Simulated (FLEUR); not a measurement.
# MnSb: a list in the functional, part 2 of 2

How far do the magnetic results of MnSb hang on the functional?

FLEUR MaX-R8.1; several functionals; all-electron FLAPW, Dirac cores, scalar-relativistic bands.

So far, largest spin moment in the muffin-tin sphere (μB): step 2 (rung 1 (LDA (VWN)), start ferro ++, LDA LAPW, FLEUR) 3.36; step 5 (PBE LAPW, antiferromagnetic, start moments [3.5, -3.5, 0.0 …) 3.43; step 6 (PBEsol LAPW) 3.48; step 7 (PBEsol LAPW, antiferromagnetic, start moments [3.5, -3.5, 0.0 …) 3.42; step 8 (revPBE LAPW) 3.53.

The database entry behind the starting cell differs from later determinations by our own check (a about 0.5 % long), so it need not match the best structure at ambient conditions.

## (9) Set 4 (revPBE), start antiferro +-

The input, inp.xml:

```
<?xml version="1.0" encoding="UTF-8" standalone="no"?>
<fleurInput fleurInputVersion="0.39">
   <comment>
      MnSb
   </comment>
   <calculationSetup>
      <cutoffs Kmax="3.6" Gmax="10.8" GmaxXC="10.8" numbands="0"/>
      <scfLoop itmax="90" minDistance="0.00002" maxIterBroyd="15" imix="Anderson" alpha="0.05" precondParam="0.0" spinf="2.0" sdNocoIR="T"/>
      <coreElectrons ctail="T" frcor="F" kcrel="0" coretail_lmax="0"/>
      <xcFunctional name="rpbe" relativisticCorrections="F"/>
      <magnetism jspins="2"/>
      <soc l_soc="F" theta="0.0" phi="0.0" spav="F"/>
      <expertModes spex="0" secvar="F"/>
      <geometryOptimization l_f="F" forcealpha="1.0" forcemix="BFGS" epsdisp="0.00001" epsforce="0.00001"/>
      <ldaU l_linMix="F" mixParam="0.05" spinf="1.0"/>
   </calculationSetup>
   <cell>
      <bzIntegration valenceElectrons="60.0" mode="hist" fermiSmearingEnergy="0.00293995">
         <kPointListSelection listName="default-1"/>
         <xi:include xmlns:xi="http://www.w3.org/2001/XInclude" href="kpts.xml"> </xi:include>
      </bzIntegration>
      <xi:include xmlns:xi="http://www.w3.org/2001/XInclude" href="sym.xml"> </xi:include>
      <bulkLattice scale="1.0">
         <bravaisMatrix>
            <row-1>    7.8423634170900005     0.0000000000000000     0.0000000000000000</row-1>
            <row-2>   -3.9211817085450003     6.7916859448994336     0.0000000000000000</row-2>
            <row-3>    0.0000000000000000     0.0000000000000000    10.9226170001879996</row-3>
         </bravaisMatrix>
      </bulkLattice>
   </cell>
   <atomSpecies>
      <species name="Manganese 3.500" element="Mn" atomicNumber="25">
         <mtSphere radius="2.58" gridPoints="853" logIncrement="0.014"/>
         <atomicCutoffs lmax="10" lnonsphr="8"/>
         <electronConfig flipSpins="F">
            <coreConfig>(1s1/2) (2s1/2) (2p1/2) (2p3/2)</coreConfig>
            <valenceConfig>(3s1/2) (3p1/2) (3p3/2) (4s1/2) (3d3/2) (3d5/2)</valenceConfig>
            <stateOccupation state="(3d3/2)" spinUp="1.25" spinDown="0.75"/>
            <stateOccupation state="(3d5/2)" spinUp="3.0" spinDown="0.0"/>
         </electronConfig>
         <energyParameters s="4" p="4" d="3" f="4"/>
         <lo type="SCLO" l="0" n="3" eDeriv="0"/>
         <lo type="SCLO" l="1" n="3" eDeriv="0"/>
      </species>
      <species name="Manganese -3.500" element="Mn" atomicNumber="25">
         <mtSphere radius="2.58" gridPoints="853" logIncrement="0.014"/>
         <atomicCutoffs lmax="10" lnonsphr="8"/>
         <electronConfig flipSpins="F">
            <coreConfig>(1s1/2) (2s1/2) (2p1/2) (2p3/2)</coreConfig>
            <valenceConfig>(3s1/2) (3p1/2) (3p3/2) (4s1/2) (3d3/2) (3d5/2)</valenceConfig>
            <stateOccupation state="(3d3/2)" spinUp="0.75" spinDown="1.25"/>
            <stateOccupation state="(3d5/2)" spinUp="0.0" spinDown="3.0"/>
         </electronConfig>
         <energyParameters s="4" p="4" d="3" f="4"/>
         <lo type="SCLO" l="0" n="3" eDeriv="0"/>
         <lo type="SCLO" l="1" n="3" eDeriv="0"/>
      </species>
      <species name="Antimony (Sb)" element="Sb" atomicNumber="51">
         <mtSphere radius="2.58" gridPoints="853" logIncrement="0.015"/>
         <atomicCutoffs lmax="10" lnonsphr="8"/>
         <electronConfig flipSpins="F">
            <coreConfig>(1s1/2) (2s1/2) (2p1/2) (2p3/2) (3s1/2) (3p1/2) (3p3/2) (4s1/2) (3d3/2) (3d5/2) (4p1/2) (4p3/2)</coreConfig>
            <valenceConfig>(5s1/2) (4d3/2) (4d5/2) (5p1/2) (5p3/2)</valenceConfig>
            <stateOccupation state="(5p1/2)" spinUp="0.500000" spinDown="0.500000"/>
            <stateOccupation state="(5p3/2)" spinUp="1.000000" spinDown="1.000000"/>
         </electronConfig>
         <energyParameters s="5" p="5" d="5" f="4"/>
         <lo type="SCLO" l="2" n="4" eDeriv="0"/>
      </species>
   </atomSpecies>
   <atomGroups>
      <atomGroup species="Manganese 3.500">
         <relPos label="                   1">.0000000000 .0000000000 .0000000000</relPos>
         <force calculate="T" relaxXYZ="TTT"/>
      </atomGroup>
      <atomGroup species="Manganese -3.500">
         <relPos label="                   2">.0000000000 .0000000000 1.000/2.000</relPos>
         <force calculate="T" relaxXYZ="TTT"/>
      </atomGroup>
      <atomGroup species="Antimony (Sb)">
         <relPos label="                   3">1.000/3.000 -1.000/3.000 1.000/4.000</relPos>
         <relPos label="                   4">-1.000/3.000 1.000/3.000 -1.000/4.000</relPos>
         <force calculate="T" relaxXYZ="TTT"/>
      </atomGroup>
   </atomGroups>
   <output dos="F" band="F" slice="F">
      <bandDOS minEnergy="-.5*Htr" maxEnergy="0.5*Htr" sigma="0.015" storeEVData="T"/>
      <plotting iplot="0" polar="F">
         <plot TwoD="T" vec1="  1.0  0.0  0.0" vec2="  0.0  1.0  0.0" vec3="  0.0  0.0  1.0" zero="  0.0  0.0  0.0" file="plot"/>
      </plotting>
      <moessbauerParams electricFieldGradient="F" isomerShift="F" coreHyperfine="F" valenceHyperfine="F"/>
   </output>
</fleurInput>
```

The input, crystal.txt:

```
MnSb
&input film=F cartesian=F /
4.15000000000  0.00000000000  0.00000000000
-2.07500000000  3.59400542570  0.00000000000
0.00000000000  0.00000000000  5.78000000000
1.8897261246
1.0 1.0 1.0

4
25 0.00000000000  0.00000000000  0.00000000000 : 3.500
25 0.00000000000  0.00000000000  0.50000000000 : -3.500
51 0.33333333333  0.66666666667  0.25000000000
51 0.66666666667  0.33333333333  0.75000000000

&kpt div1=8 div2=8 div3=8 gamma=T /
```

Launch:

```sh
$ OMP_NUM_THREADS=1 inpgen -f crystal.txt > inpgen.log  # inp.xml is then edited as shown
$ OMP_NUM_THREADS=1 mpirun -n 8 fleur_MPI > fleur.log
```

Wall time 62 s (8 MPI ranks of Arm Neoverse V2, shared host); peak memory 0.64 GiB; 8.3 min of CPU time.

Numbers from this step:

```
free energy                                                       : -415934.1252 eV
program's band gap on this mesh (in a metal only a level spacing) : 1.00e-10 eV
magnetization                                                     : 0 μB
final state                                                       : antiferromagnetic
largest moment                                                    : 3.477 μB
```

This start lies +108.9 meV a seeded atom from the first, a change of +2.4 meV since set 3; its largest moment is 3.48 μB.

## (10) Set 5 (Wu-Cohen GGA), start ferro ++

Changes to inp.xml since step 9:

```diff
@@ -9,3 +9,3 @@
       <coreElectrons ctail="T" frcor="F" kcrel="0" coretail_lmax="0"/>
-      <xcFunctional name="rpbe" relativisticCorrections="F"/>
+      <xcFunctional name="wc" relativisticCorrections="F"/>
       <magnetism jspins="2"/>
@@ -44,15 +44,2 @@
       </species>
-      <species name="Manganese -3.500" element="Mn" atomicNumber="25">
-         <mtSphere radius="2.58" gridPoints="853" logIncrement="0.014"/>
-         <atomicCutoffs lmax="10" lnonsphr="8"/>
-         <electronConfig flipSpins="F">
-            <coreConfig>(1s1/2) (2s1/2) (2p1/2) (2p3/2)</coreConfig>
-            <valenceConfig>(3s1/2) (3p1/2) (3p3/2) (4s1/2) (3d3/2) (3d5/2)</valenceConfig>
-            <stateOccupation state="(3d3/2)" spinUp="0.75" spinDown="1.25"/>
-            <stateOccupation state="(3d5/2)" spinUp="0.0" spinDown="3.0"/>
-         </electronConfig>
-         <energyParameters s="4" p="4" d="3" f="4"/>
-         <lo type="SCLO" l="0" n="3" eDeriv="0"/>
-         <lo type="SCLO" l="1" n="3" eDeriv="0"/>
-      </species>
       <species name="Antimony (Sb)" element="Sb" atomicNumber="51">
@@ -73,5 +60,2 @@
          <relPos label="                   1">.0000000000 .0000000000 .0000000000</relPos>
-         <force calculate="T" relaxXYZ="TTT"/>
-      </atomGroup>
-      <atomGroup species="Manganese -3.500">
          <relPos label="                   2">.0000000000 .0000000000 1.000/2.000</relPos>
```

Changes to crystal.txt since step 9:

```diff
@@ -10,3 +10,3 @@
 25 0.00000000000  0.00000000000  0.00000000000 : 3.500
-25 0.00000000000  0.00000000000  0.50000000000 : -3.500
+25 0.00000000000  0.00000000000  0.50000000000 : 3.500
 51 0.33333333333  0.66666666667  0.25000000000
```

Run time: 40 s. Hardware: 8 MPI ranks; peak memory 0.51 GiB; 5.3 min of CPU time.

Numbers from this step:

```yaml
free_energy: -415853.8097 eV
program_s_band_gap_on_this_mesh_in_a_metal_only_a_level_spacing: 0.01827 eV
magnetization: 6.678 μB
final_state: ferromagnetic, with opposed induced moments
largest_moment: 3.469 μB
```

The largest moment moves by -0.06 μB from set 4, at 1.0 times its CPU time.

## (11) Set 5 (Wu-Cohen GGA), start antiferro +-

Changes to inp.xml since step 10:

```diff
@@ -44,2 +44,15 @@
       </species>
+      <species name="Manganese -3.500" element="Mn" atomicNumber="25">
+         <mtSphere radius="2.58" gridPoints="853" logIncrement="0.014"/>
+         <atomicCutoffs lmax="10" lnonsphr="8"/>
+         <electronConfig flipSpins="F">
+            <coreConfig>(1s1/2) (2s1/2) (2p1/2) (2p3/2)</coreConfig>
+            <valenceConfig>(3s1/2) (3p1/2) (3p3/2) (4s1/2) (3d3/2) (3d5/2)</valenceConfig>
+            <stateOccupation state="(3d3/2)" spinUp="0.75" spinDown="1.25"/>
+            <stateOccupation state="(3d5/2)" spinUp="0.0" spinDown="3.0"/>
+         </electronConfig>
+         <energyParameters s="4" p="4" d="3" f="4"/>
+         <lo type="SCLO" l="0" n="3" eDeriv="0"/>
+         <lo type="SCLO" l="1" n="3" eDeriv="0"/>
+      </species>
       <species name="Antimony (Sb)" element="Sb" atomicNumber="51">
@@ -60,2 +73,5 @@
          <relPos label="                   1">.0000000000 .0000000000 .0000000000</relPos>
+         <force calculate="T" relaxXYZ="TTT"/>
+      </atomGroup>
+      <atomGroup species="Manganese -3.500">
          <relPos label="                   2">.0000000000 .0000000000 1.000/2.000</relPos>
```

Changes to crystal.txt since step 10:

```diff
@@ -10,3 +10,3 @@
 25 0.00000000000  0.00000000000  0.00000000000 : 3.500
-25 0.00000000000  0.00000000000  0.50000000000 : 3.500
+25 0.00000000000  0.00000000000  0.50000000000 : -3.500
 51 0.33333333333  0.66666666667  0.25000000000
```

The job ended after 63 s (8 MPI ranks; peak memory 0.63 GiB).

Numbers from this step:

```
free energy    : -415853.6014 eV
magnetization  : 0 μB
final state    : antiferromagnetic
largest moment : 3.406 μB
```

This start lies +104.1 meV a seeded atom from the first, a change of -4.7 meV since set 4; its largest moment is 3.41 μB.

## (12) Set 6 (PW91), start ferro ++

Changes to inp.xml since step 11:

```diff
@@ -9,3 +9,3 @@
       <coreElectrons ctail="T" frcor="F" kcrel="0" coretail_lmax="0"/>
-      <xcFunctional name="wc" relativisticCorrections="F"/>
+      <xcFunctional name="pw91" relativisticCorrections="F"/>
       <magnetism jspins="2"/>
@@ -44,15 +44,2 @@
       </species>
-      <species name="Manganese -3.500" element="Mn" atomicNumber="25">
-         <mtSphere radius="2.58" gridPoints="853" logIncrement="0.014"/>
-         <atomicCutoffs lmax="10" lnonsphr="8"/>
-         <electronConfig flipSpins="F">
-            <coreConfig>(1s1/2) (2s1/2) (2p1/2) (2p3/2)</coreConfig>
-            <valenceConfig>(3s1/2) (3p1/2) (3p3/2) (4s1/2) (3d3/2) (3d5/2)</valenceConfig>
-            <stateOccupation state="(3d3/2)" spinUp="0.75" spinDown="1.25"/>
-            <stateOccupation state="(3d5/2)" spinUp="0.0" spinDown="3.0"/>
-         </electronConfig>
-         <energyParameters s="4" p="4" d="3" f="4"/>
-         <lo type="SCLO" l="0" n="3" eDeriv="0"/>
-         <lo type="SCLO" l="1" n="3" eDeriv="0"/>
-      </species>
       <species name="Antimony (Sb)" element="Sb" atomicNumber="51">
@@ -73,5 +60,2 @@
          <relPos label="                   1">.0000000000 .0000000000 .0000000000</relPos>
-         <force calculate="T" relaxXYZ="TTT"/>
-      </atomGroup>
-      <atomGroup species="Manganese -3.500">
          <relPos label="                   2">.0000000000 .0000000000 1.000/2.000</relPos>
```

Changes to crystal.txt since step 11:

```diff
@@ -10,3 +10,3 @@
 25 0.00000000000  0.00000000000  0.00000000000 : 3.500
-25 0.00000000000  0.00000000000  0.50000000000 : -3.500
+25 0.00000000000  0.00000000000  0.50000000000 : 3.500
 51 0.33333333333  0.66666666667  0.25000000000
```

Elapsed: 45 s, on 8 MPI ranks; peak memory 0.52 GiB; 5.9 min of CPU time.

This step gave:

```yaml
free_energy: -415983.5546 eV
program_s_band_gap_on_this_mesh_in_a_metal_only_a_level_spacing: 0.01836 eV
magnetization: 6.693 μB
final_state: ferromagnetic, with opposed induced moments
largest_moment: 3.487 μB
```

The largest moment moves by +0.02 μB from set 5, at 1.1 times its CPU time.

## (13) Set 6 (PW91), start antiferro +-

Changes to inp.xml since step 12:

```diff
@@ -44,2 +44,15 @@
       </species>
+      <species name="Manganese -3.500" element="Mn" atomicNumber="25">
+         <mtSphere radius="2.58" gridPoints="853" logIncrement="0.014"/>
+         <atomicCutoffs lmax="10" lnonsphr="8"/>
+         <electronConfig flipSpins="F">
+            <coreConfig>(1s1/2) (2s1/2) (2p1/2) (2p3/2)</coreConfig>
+            <valenceConfig>(3s1/2) (3p1/2) (3p3/2) (4s1/2) (3d3/2) (3d5/2)</valenceConfig>
+            <stateOccupation state="(3d3/2)" spinUp="0.75" spinDown="1.25"/>
+            <stateOccupation state="(3d5/2)" spinUp="0.0" spinDown="3.0"/>
+         </electronConfig>
+         <energyParameters s="4" p="4" d="3" f="4"/>
+         <lo type="SCLO" l="0" n="3" eDeriv="0"/>
+         <lo type="SCLO" l="1" n="3" eDeriv="0"/>
+      </species>
       <species name="Antimony (Sb)" element="Sb" atomicNumber="51">
@@ -60,2 +73,5 @@
          <relPos label="                   1">.0000000000 .0000000000 .0000000000</relPos>
+         <force calculate="T" relaxXYZ="TTT"/>
+      </atomGroup>
+      <atomGroup species="Manganese -3.500">
          <relPos label="                   2">.0000000000 .0000000000 1.000/2.000</relPos>
```

Changes to crystal.txt since step 12:

```diff
@@ -10,3 +10,3 @@
 25 0.00000000000  0.00000000000  0.00000000000 : 3.500
-25 0.00000000000  0.00000000000  0.50000000000 : 3.500
+25 0.00000000000  0.00000000000  0.50000000000 : -3.500
 51 0.33333333333  0.66666666667  0.25000000000
```

Wall time 61 s (8 MPI ranks); peak memory 0.64 GiB; 8.1 min of CPU time.

Numbers from this step:

```yaml
free_energy: -415983.3454 eV
program_s_band_gap_on_this_mesh_in_a_metal_only_a_level_spacing: 5.45e-8 eV
magnetization: 0 μB
final_state: antiferromagnetic
largest_moment: 3.420 μB
```

This start lies +104.6 meV a seeded atom from the first, a change of +0.5 meV since set 5; its largest moment is 3.42 μB.

## (14) The sets together

List, by row:

| set | functional | state from the first start | state from the second start | second less first (meV a seeded atom) | moment, first (μB) | moment, second (μB) | CPU time (s), all starts |
| --- | --- | --- | --- | --- | --- | --- | --- |
| 1 | LDA (VWN) | ferromagnetic | antiferromagnetic | 100.3 | 3.356 | 3.283 | 696.6 |
| 2 | PBE | ferromagnetic | antiferromagnetic | 106.3 | 3.493 | 3.429 | 827.1 |
| 3 | PBEsol | ferromagnetic | antiferromagnetic | 106.5 | 3.475 | 3.419 | 762.7 |
| 4 | revPBE | ferromagnetic | antiferromagnetic | 108.9 | 3.534 | 3.477 | 815.7 |
| 5 | Wu-Cohen GGA | ferromagnetic | antiferromagnetic | 104.1 | 3.469 | 3.406 | 824.2 |
| 6 | PW91 | ferromagnetic | antiferromagnetic | 104.6 | 3.487 | 3.42 | 844.8 |

## (15) Outcome

| Quantity | Value |
| --- | --- |
| range of the moment in the table, first start | 3.36 to 3.53 μB |
| range of CPU time | 12 min to 14 min |
| range of the energy difference | 100 to 109 meV a seeded atom |

In words: For the first start the functionals give moments from 3.36 to 3.53 μB and energy differences from 100 to 109 meV a seeded atom, so the choice is one of physics, not of convergence; all use the same cell, so differences in their own lattice constants don't enter. The first start ends lower on every set. Differences are of free energies, so a wide smearing enters them.

[Logs and program files are shortened in this print: banners, set-up blocks, solver, clock and traceback lines can be left out without a mark of their own.]

[Logs are printed without paths, hosts, clocks, repeated set-up lines and the standing remarks that a program may print on its own settings, such as how far it seeks lower states.]

[Hosts, paths, dates, database ids (printed as entryN), source tags and the programs' standing remarks are cut or masked in the printed files.]

[Where a cell is said to come from a database of computed structures, the database is the Materials Project.]
